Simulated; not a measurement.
# P (layers cut from the bulk crystal): the gap up the ladder of methods

Wanted: a ladder of band gaps for P (layers cut from the bulk crystal), from density functionals to G0W0.

Method: density functionals, hybrids and G0W0, plane waves, PAW.

### 1. Starting point

The cell holds 4 atoms: 4 P. Cell: a = 4.439 Å, b = 3.297 Å, c = 27.400 Å, α = 90.0°, β = 90.0°, γ = 90.0°. It derives from P. Vacuum lies along c.

The structure was relaxed with PBE-D3(BJ). The runs that relaxed it are not among those shown. The default PAW set here is soft_2. Its files were made with PBE. The Coulomb interaction is cut off across the vacuum.

### 2. PBE on the 4×6×1 mesh

Levels along a band path and on the mesh show where this functional puts the band edges.

This step: DFT, PBE, plane waves, PAW.

input.yaml reads:

```yaml
crystal:
  lattice:
    - [4.4390622987, 0.0, 0.0]
    - [0.0, 3.2970572555, 0.0]
    - [0.0, 0.0, 27.4]
  atoms:
    - { symbol: P, position: [0.4175124655, 0.3983795, 0.4612794121] }
    - { symbol: P, position: [0.0824875345, 0.8983795, 0.4612794121] }
    - { symbol: P, position: [0.9175124655, 0.8983795, 0.5387205879] }
    - { symbol: P, position: [0.5824875345, 0.3983795, 0.5387205879] }
  periodic: [true, true, false]
kpoints:
  mp_grid: { grid: [4, 6, 1] }
  band_path:
    path: [[0, 0, 0], [0.5, 0, 0], [0.5, 0.5, 0], [0, 0.5, 0], [0, 0, 0]]
    npoints: 10
hamiltonian:
  xc: pbe
scf:
  occupations: { method: fermi_dirac, width: 0.02 }
  n_extra_bands: 5
output:
  eigenvalues: true
  write_density: true
  write_potential: true
  elf: true
  volumetric_format: npy
```

Started as:

```bash
$ dft run input.yaml --threads 2 --pin off --max-ram 92160MiB --backend cuda --events-out ev --progress --plain --runs-dir out --devices 1 --max-vram 13GiB  # rebuilt from the run's record
```

Numbers of over 12 decimals in the logs are rounded to 6 here.

Output:

```text
scf.n_extra_bands = 5 over 10 filled bands (N_el = 20.0): the run solves 15 bands
GPUs: using 1 of 1 available (devices: 1).
Engine: dft, x86_64-unknown-linux-gnu
Pseudopotentials: kind: paw
Pseudopotential: P, paw, valence charge 5, recommended cutoff 420 eV (normal), P.paw
Functional definition: PBE
  parameter kappa = 0.804
  parameter beta = 0.066725
  exchange = pbe_x(kappa = kappa, mu = beta*pi^2/3)
  correlation = pbe_c(beta = beta)
device memory: the entry about to start is reckoned to put 1.8 GiB on a device that reports 61.8 GiB free (of which the cap on the GPU budget leaves the run 13.0 GiB)
GPU FFT provider: cuFFT
GPU libraries: cuBLAS 13.8.2, cuFFT 12.4.0, cuSOLVER 12.3.4
Crystal: 4 atoms, lattice volume = 401.022 Å³
Basis set: ecut = 420 eV, 7891 PW (Γ)
Bands: 15, of which v1, the nominal top of the filled ones, is band 10 counted from 1 (9 counted from 0)
Symmetry: 8 space group operations
Space group: Pmna (ITA 53), of the structure as read, at distance tolerance 7.4e-5 Å
k-points: 12 of 24
Non-local potential: P, projectors of the file, l = 0: 2, l = 1: 2, l = 2: 2
PAW form: soft (Blöchl's): semilocal exchange-correlation on the pseudo side does not see the compensation charge
PAW one-centre angular grid: P, 110 points (default); XC on 64 Gauss nodes
Initial density: superposition of atomic densities (neutral atoms: chi_scale 0, normalization atom), corrected by the library's trained network
Initial wavefunctions: pseudopotential atomic-orbital guess
GPU buffer pool allocated for 138240 grid points (all kernels)
GPU transforms: local potential and band sums: pruned to the plane-wave sphere, on 30×24×192
Functional: x = pbe(κ = 0.804, μ = 0.219515), c = pbe(β = 0.066725)
SCF iter   1: F=—  HF=-3022.614362 eV  |F-HF|=—  |Δ(HF+E_count)|=         —  Δρ=1.20e-3  dr2=7.73e-3  ethr=1.77e-3  ⟨swp⟩=14.0  Hψ=1981  notcnv=0
preconditioner: auto → Resta (q_TF=auto, 1.655 Å⁻¹)  ε∞=1.8  [insulator: Δε(μ)=0.733 eV  Ē_g=9.225 eV  σ=0.020 eV  W_gap=1.00  n_scr=28 (ndim 8)  ℏωp=8.3 eV  f_vac=0.756  D(μ)=0.00/eV (n_scr^D=0)  ε∞_Penn≈1.8  vacuum switching on, ρ_ref=6.2e-3 e/Å³]
SCF iter   2: F=—  HF=-3022.613556 eV  |F-HF|=—  |Δ(HF+E_count)|=   8.06e-4  Δρ=4.94e-4  dr2=7.30e-4  ethr=3.86e-5  ⟨swp⟩=4.0  Hψ=624  notcnv=0
SCF iter   3: F=—  HF=-3022.613612 eV  |F-HF|=—  |Δ(HF+E_count)|=   5.64e-5  Δρ=2.33e-4  dr2=1.31e-4  ethr=3.65e-6  ⟨swp⟩=2.9  Hψ=360  notcnv=0
SCF iter   4: F=—  HF=-3022.613689 eV  |F-HF|=—  |Δ(HF+E_count)|=   7.70e-5  Δρ=4.82e-5  dr2=8.26e-6  ethr=6.53e-7  ⟨swp⟩=2.8  Hψ=366  notcnv=0
SCF iter   5: F=—  HF=-3022.613717 eV  |F-HF|=—  |Δ(HF+E_count)|=   2.80e-5  Δρ=1.04e-5  dr2=2.96e-7  ethr=4.13e-8  ⟨swp⟩=3.1  Hψ=386  notcnv=0
SCF iter   6: F=-3022.613717 eV  HF=-3022.613717 eV  |F-HF|=1.00e-8  |Δ(HF+E_count)|=   3.13e-7  Δρ=1.48e-6  dr2=1.52e-8  ethr=5.00e-10  ⟨swp⟩=7.2  Hψ=944  notcnv=0
SCF 1 converged in 6 iterations: F = -3022.613717 eV  dr2 = 1.52e-8
[...]
device memory: the entry about to start is reckoned to put 3.1 GiB on a device that reports 57.8 GiB free (of which the cap on the GPU budget leaves the run 13.0 GiB)
NSCF: frozen V_eff on 41 k-points, pencils in batches of 32, up to order 68
WARN: The output density's exchange-correlation potential varies sharply where the density is thin. Do not read a vacuum level from v_tot or v_xc, or from such a field of the output density. On a cell that repeats whose density bears no net charge and no dipole along the vacuum's axis use v_es (v_loc + v_h of the components); under efield.dipole_correction with no amplitude use v_es + v_field, which holds any externa [...]
SCF converged after 6 iterations
Free energy (F): -3022.613717 eV
Harris-Foulkes:  -3022.613717 eV  (|F-HF|=1.00e-8)
Internal energy: -3022.613717 eV  (E = F + TS)
E sigma→0 (E₀):  -3022.613717 eV
Fermi energy:    -4.542745 eV
--- Per-component energies (eV) ---
  E_band       = -222.447700
  E_kinetic    = 280.171460
  E_local      = -13766.537606  (includes V_loc(G=0)·N_el)
  E_nonlocal   = 135.764520
  E_hartree    = 6699.928145
  E_xc         = -244.903425
  E_vxc        = -241.557142  (∫ρ·V_xc dr)
  E_paw        = -2277.353005  (= ΣΔE_a)
  E_vpaw       = -30.140847  (= ΣTr[D̂ρ^β])
  E_aug_tail   = 0.000013  (compensation charges beyond the density's cutoff)
  E_ewald      = 6150.316180
  E_smearing   = -0.000000  (= −TS)
  E_closure    = -0.000000  (closes the sum)
  Σ components = -3022.613717   (vs F -3022.613717, Δ=0.00e0)
--- Band table (eV; the first three rows and the last of 12) ---
  k-point 0: bands = [... 6 lower, -8.3929, -6.7819, -6.6937, -4.9103, -4.1752, -3.3683, -2.2179, -1.4739, ... 1 higher]
  k-point 1: bands = [... 6 lower, -9.3176, -7.7697, -6.6430, -5.0575, -3.8578, -2.8779, -1.0945 (-1.0945°), -0.7369, ... 1 higher]
  k-point 2: bands = [... 6 lower, -8.5110, -7.7091, -6.7835, -5.8922, -3.9358, -3.0046, -2.7301, -2.2375, ... 1 higher]
  k-point 11: bands = [... 6 lower, -9.7737, -9.7737, -6.2132, -6.2132, -2.5123, -2.5123, -0.6680, -0.6680, ... 1 higher]
  ° read free of the cell's end (the report's vacuum.weakly_bound_levels)
```

It took 3.4 s on 1 × NVIDIA H100 80GB HBM3 (shared by 6 runs) with 2 threads of AMD EPYC 7R13 (Zen 3), shared host; peak memory 1 GiB.

The column dr2 measures how far the density is from self-consistency, as an energy; F and HF (Harris–Foulkes) agree once it is small.

Numbers from this step:

| Item | Value |
| --- | --- |
| filled bands | 10 |
| gap | 0.7338 eV |
| valence top at | k = (0.000, 0.050, 0.000) |
| conduction bottom at | Γ |
| least direct gap | 0.7351 eV |
| cell height | 27.4 Å |
| thickness between outer atoms | 2.122 Å |
| ionisation potential (top face) | 4.909 eV |
| electron affinity (top face) | 4.175 eV |

Over mesh and path the gap is 0.734 eV, from k = (0.000, 0.050, 0.000) to k = Γ. The least direct gap found is 0.735 eV, at k = Γ. The program's warnings for this run: xc potential rough in thin density.

### 3. r2SCAN on the 6×8×1 mesh

r2SCAN is a meta-GGA: it depends on the kinetic-energy density as well as on the density and its gradient.

This step: DFT, r2SCAN, plane waves, PAW.

input.yaml, the sections that differ from step 2:

```yaml
kpoints:
  mp_grid: { grid: [6, 8, 1] }
  band_path:
    path:
      - [0.0, 0.0, 0.0]
      - [0.5, 0.0, 0.0]
      - [0.5, 0.5, 0.0]
      - [0.0, 0.5, 0.0]
      - [0.0, 0.05, 0.0]
    npoints: 1
hamiltonian:
  xc: r2scan
scf:
  occupations: { method: fixed }
  n_extra_bands: 5
# crystal, output: as in step 2
```

Output:

```text
[...]
GPUs: using 1 of 1 available (devices: 1).
[...]
GPU FFT provider: cuFFT
GPU libraries: cuBLAS 13.8.2, cuFFT 12.4.0, cuSOLVER 12.3.4
Crystal: 4 atoms, lattice volume = 401.022 Å³
Basis set: ecut = 500 eV, 10067 PW (Γ), exchange–correlation on 144×100×800 points (64 copies of the dense FFT grid, shifted against one another)
Bands: 15, of which v1, the nominal top of the filled ones, is band 10 counted from 1 (9 counted from 0)
Symmetry: 8 space group operations
[...]
k-points: 20 of 48
[...]
GPU buffer pool allocated for 180000 grid points (all kernels)
[...]
SCF iter   1: F=—  HF=-3036.456877 eV  |F-HF|=—  |Δ(HF+E_count)|=         —  Δρ=2.30e-3  dr2=2.90e-2  dr2_τ=3.26e-2  ethr=1.77e-3  ⟨swp⟩=7.0  Hψ=2126  notcnv=0  defer=59
[...]
SCF iter   6: F=-3036.485593 eV  HF=-3036.485593 eV  |F-HF|=2.31e-8  |Δ(HF+E_count)|=   1.29e-6  Δρ=1.48e-6  dr2=1.27e-8  dr2_τ=3.31e-10  ethr=5.00e-10  ⟨swp⟩=16.9  Hψ=2422  notcnv=0
SCF 1 converged in 6 iterations: F = -3036.485593 eV  dr2 = 1.27e-8
[...]
NSCF: frozen V_eff on 5 k-points
[...]
SCF converged after 6 iterations
Free energy (F): -3036.485593 eV
[...]
Internal energy: -3036.485593 eV  (E = F + TS)
E sigma→0 (E₀):  -3036.485593 eV
Fermi energy:    -5.087805 eV
[...]
--- Band table (eV; the first three rows and the last of 20) ---
  k-point 0: bands = [... 6 lower, -8.7725, -7.0260, -6.9817, -5.0878, -4.1852, -3.2681, -2.0916, -1.4374, ... 1 higher]
  k-point 1: bands = [... 6 lower, -9.6501, -7.8309, -6.9429, -5.1489, -3.9968, -2.3559, -1.8126, -0.8368, ... 1 higher]
  k-point 2: bands = [... 6 lower, -9.3182, -8.2043, -6.8702, -5.5790, -3.6173, -3.4454, -1.5212, -1.1701, ... 1 higher]
  k-point 19: bands = [... 6 lower, -10.1198, -10.1198, -6.4647, -6.4647, -2.4389, -2.4389, -0.5443, -0.5443, ... 1 higher]
```

It took 6.3 s on 1 × NVIDIA H100 80GB HBM3 (shared by 6 runs) with 2 threads; peak memory 1.5 GiB; 7.2 s of CPU time.

This step gave:

* gap: 0.9024 eV
* valence top at: k = (0.000, 0.050, 0.000)
* conduction bottom at: Γ
* least direct gap: 0.9026 eV
* cell height: 27.40 Å
* thickness between outer atoms: 2.122 Å
* ionisation potential (top face): 5.088 eV
* electron affinity (top face): 4.185 eV

Over mesh and listed points the gap is 0.902 eV, from k = (0.000, 0.050, 0.000) to k = Γ, and equal within 1 meV to the least direct gap at k = Γ. r2SCAN against PBE: 0.902 − 0.734 = +0.168 eV. The runs also differ in mesh (4×6×1 and 6×8×1) and plane-wave cutoff (420 eV and 500 eV), so how much of this comes from the functional alone is not known. The program's warnings for this run: xc potential rough in thin density.

### 4. HSE06 on the 4×6×1 mesh

HSE06 mixes in a quarter of exact exchange at short range.

This step: DFT, HSE06, plane waves, PAW.

Changes to input.yaml since step 3:

```diff
@@ -12,3 +12,3 @@
 kpoints:
-  mp_grid: { grid: [6, 8, 1] }
+  mp_grid: { grid: [4, 6, 1] }
   band_path:
@@ -22,3 +22,3 @@
 hamiltonian:
-  xc: r2scan
+  xc: hse06
 scf:
@@ -26,7 +26,4 @@
   n_extra_bands: 5
+  convergence: { dr2_threshold: 1.0e-10 }
 output:
   eigenvalues: true
-  write_density: true
-  write_potential: true
-  elf: true
-  volumetric_format: npy
```

Output:

```text
[...]
GPUs: using 1 of 1 available (devices: 1).
[...]
davidson cushion auto → on  (no smearing: the cushion is to keep the highest requested band from converging to the state above it; pin scf.eigensolver.cushion to override)
[...]
GPU FFT provider: cuFFT
GPU libraries: cuBLAS 13.8.2, cuFFT 12.4.0, cuSOLVER 12.3.4
Crystal: 4 atoms, lattice volume = 401.022 Å³
Basis set: ecut = 420 eV, 7891 PW (Γ)
[...]
k-point 0: bands = [... 6 lower, -9.1390, -7.3960, -7.2748, -5.3502, -3.9406, -3.0653, -1.7493, -0.9400, ... 1 higher]
  k-point 1: bands = [... 6 lower, -10.2247, -8.4508, -7.2553, -5.5153, -3.5929, -2.5293, -0.6085, -0.1696, ... 1 higher]
  k-point 2: bands = [... 6 lower, -9.3171, -8.4296, -7.4097, -6.4132, -3.7138, -2.6436, -2.3937, -1.8704, ... 1 higher]
  k-point 11: bands = [... 6 lower, -10.7095, -10.7095, -6.8031, -6.8031, -2.1566, -2.1566, -0.1178, -0.1178, ... 1 higher]
  the weakly bound empty levels are not read free of the cell's end (exact_exchange)
[key lines of the parts left out:]
Free energy (F): -3024.401616 eV
Fermi energy:    -5.350161 eV
```

Elapsed: 17 s, on 1 × NVIDIA H100 80GB HBM3 (shared by 6 runs) with 2 threads; peak memory 1.8 GiB.

This step gave:

```
gap                             : 1.410 eV
valence top at                  : Γ
conduction bottom at            : Γ
least direct gap                : 1.410 eV
ionisation potential (top face) : 5.350 eV
electron affinity (top face)    : 3.941 eV
exact-exchange fraction         : 0.25
```

Over mesh and listed points the gap is 1.410 eV, direct, at k = Γ. HSE06 against PBE: 1.410 − 0.734 = +0.676 eV. Mesh, set of files and cutoff are the same, but the valence top lies at another k point, so this need not be the shift of one pair of states.

### 5. PBE0 on the 4×6×1 mesh

PBE0 mixes in a quarter of exact exchange at all distances.

This step: DFT, PBE0, plane waves, PAW.

Changes to input.yaml since step 4:

```diff
@@ -22,3 +22,3 @@
 hamiltonian:
-  xc: hse06
+  xc: pbe0
 scf:
@@ -26,3 +26,2 @@
   n_extra_bands: 5
-  convergence: { dr2_threshold: 1.0e-10 }
 output:
```

Output:

```text
[...]
GPUs: using 1 of 1 available (devices: 1).
[...]
GPU FFT provider: cuFFT
GPU libraries: cuBLAS 13.8.2, cuFFT 12.4.0, cuSOLVER 12.3.4
Crystal: 4 atoms, lattice volume = 401.022 Å³
Basis set: ecut = 420 eV, 7891 PW (Γ)
Bands: 15, of which v1, the nominal top of the filled ones, is band 10 counted from 1 (9 counted from 0)
Symmetry: 8 space group operations
[...]
k-points: 12 of 24
[...]
k-point 0: bands = [... 6 lower, -9.5189, -7.7894, -7.6322, -5.6980, -3.6015, -2.7190, -1.3954, -0.5648, ... 1 higher]
  k-point 1: bands = [... 6 lower, -10.6470, -8.8261, -7.6342, -5.8658, -3.2481, -2.1814, -0.2375, 0.2042, ... 1 higher]
  k-point 2: bands = [... 6 lower, -9.7157, -8.8035, -7.7850, -6.7819, -3.3807, -2.2843, -2.0407, -1.5054, ... 1 higher]
  k-point 11: bands = [... 6 lower, -11.1327, -11.1327, -7.1768, -7.1768, -1.8030, -1.8030, 0.2669, 0.2669, ... 1 higher]
  the weakly bound empty levels are not read free of the cell's end (exact_exchange)
[key lines of the parts left out:]
Free energy (F): -3025.117304 eV
Fermi energy:    -5.697992 eV
```

The job ended after 32 s (1 × NVIDIA H100 80GB HBM3 (shared by 6 runs) with 2 threads; peak memory 1.8 GiB; 15 s of CPU time).

This step gave:

```yaml
gap: 2.096 eV
valence_top_at: Γ
conduction_bottom_at: Γ
least_direct_gap: 2.096 eV
ionisation_potential_top_face: 5.698 eV
electron_affinity_top_face: 3.602 eV
exact_exchange_fraction: 0.25
```

Over mesh and listed points the gap is 2.096 eV, direct, at k = Γ. PBE0 against HSE06: 2.096 − 1.410 = +0.686 eV, with the same mesh, files and cutoff, and both edges at the same k points.

### 6. G0W0@PBE, 6×8×1 mesh, 651 empty bands, screening to 80 eV

G0W0 replaces the xc potential by a self-energy built once from the orbitals of the start. Levels are corrected in the window of bands that the input names, at points of the mesh.

This step: G0W0 on PBE, plane waves, PAW.

input.yaml reads:

```yaml
crystal:
  lattice:
    - [4.4390622987, 0.0, 0.0]
    - [0.0, 3.2970572555, 0.0]
    - [0.0, 0.0, 27.4]
  atoms:
    - { symbol: P, position: [0.4175124655, 0.3983795, 0.4612794121] }
    - { symbol: P, position: [0.0824875345, 0.8983795, 0.4612794121] }
    - { symbol: P, position: [0.9175124655, 0.8983795, 0.5387205879] }
    - { symbol: P, position: [0.5824875345, 0.3983795, 0.5387205879] }
  periodic: [true, true, false]
kpoints:
  mp_grid: { grid: [6, 8, 1] }
hamiltonian:
  xc: pbe
scf:
  occupations: { method: fixed }
  convergence: { dr2_threshold: 1.0e-10 }
gw:
  n_empty_bands: 651
  ecut_chi: 80.0
  qp_bands: [v2, c2]
  qp_kpoints: band_edges
  screening: { model: contour_deformation }
```

Output:

```text
GPUs: using 1 of 1 available (devices: 1).
[...]
GPU FFT provider: cuFFT
GPU libraries: cuBLAS 13.8.2, cuFFT 12.4.0, cuSOLVER 12.3.4
Crystal: 4 atoms, lattice volume = 401.022 Å³
Basis set: ecut = 420 eV, 7891 PW (Γ)
Bands: 14, of which v1, the nominal top of the filled ones, is band 10 counted from 1 (9 counted from 0)
Symmetry: 8 space group operations
[...]
k-points: 20 of 48
[...]
1    12     -2.4096    -8.6795    -4.2604   -13.4431  0.6772    -1.8642    -1.9063  root
[...]
19     9     -6.2211   -15.4961     1.7706   -13.2469  0.6681    -6.7348    -6.6998  root
    19    10     -6.2211   -15.4961     1.7706   -13.2469  0.6681    -6.7348    -6.6998  root
    19    11     -2.5188    -7.4340    -3.9816   -11.8589  0.6893    -2.0468    -2.0755  root
    19    12     -2.5188    -7.4340    -3.9816   -11.8589  0.6893    -2.0468    -2.0755  root
[key lines of the parts left out:]
SCF converged after 7 iterations
Free energy (F): -3022.630098 eV
Fermi energy:    -4.918369 eV
```

It took 47 s on 1 × NVIDIA H100 80GB HBM3 (shared by 6 runs) with 2 threads; peak memory 4.1 GiB; 79 s of CPU time.

Numbers from this step:

```
bands summed                                    : 661
plane waves in the screening matrix             : 653
G0W0 gap over the corrected points              : 1.511 eV
k of the valence top                            : 0, 0, 0
k of the conduction bottom                      : 0, 0, 0
starting gap on the mesh                        : 0.7369 eV
Z at the valence top                            : 0.6872
Z at the conduction bottom                      : 0.7017
least direct G0W0 gap over the corrected points : 1.511 eV
```

Over 10 of 20 irreducible mesh points the G0W0 gap is 1.511 eV, direct, at k = Γ. The PBE gap of this run on the mesh is 0.737 eV. The two states that bound the G0W0 gap lie that far apart at the start, so the correction of the gap is 1.511 − 0.737 = +0.774 eV.

[end of part 1 of 2]

[Paths, hosts, dates, memory and timing lines, banners, echoed tables and standing remarks are left out of the program output.]

[Logs are printed without paths, hosts, clocks, repeated set-up lines and the standing remarks that a program may print on its own settings, such as how far it seeks lower states.]

[Runs of the session that timed out or met a known fault of the program may be left out.]

[Cells called generated may have been cut or substituted from an entry of the Crystallography Open Database or the Materials Project.]

[Hosts, paths, dates, database ids (printed as entryN), source tags and the programs' standing remarks are cut or masked in the printed files.]
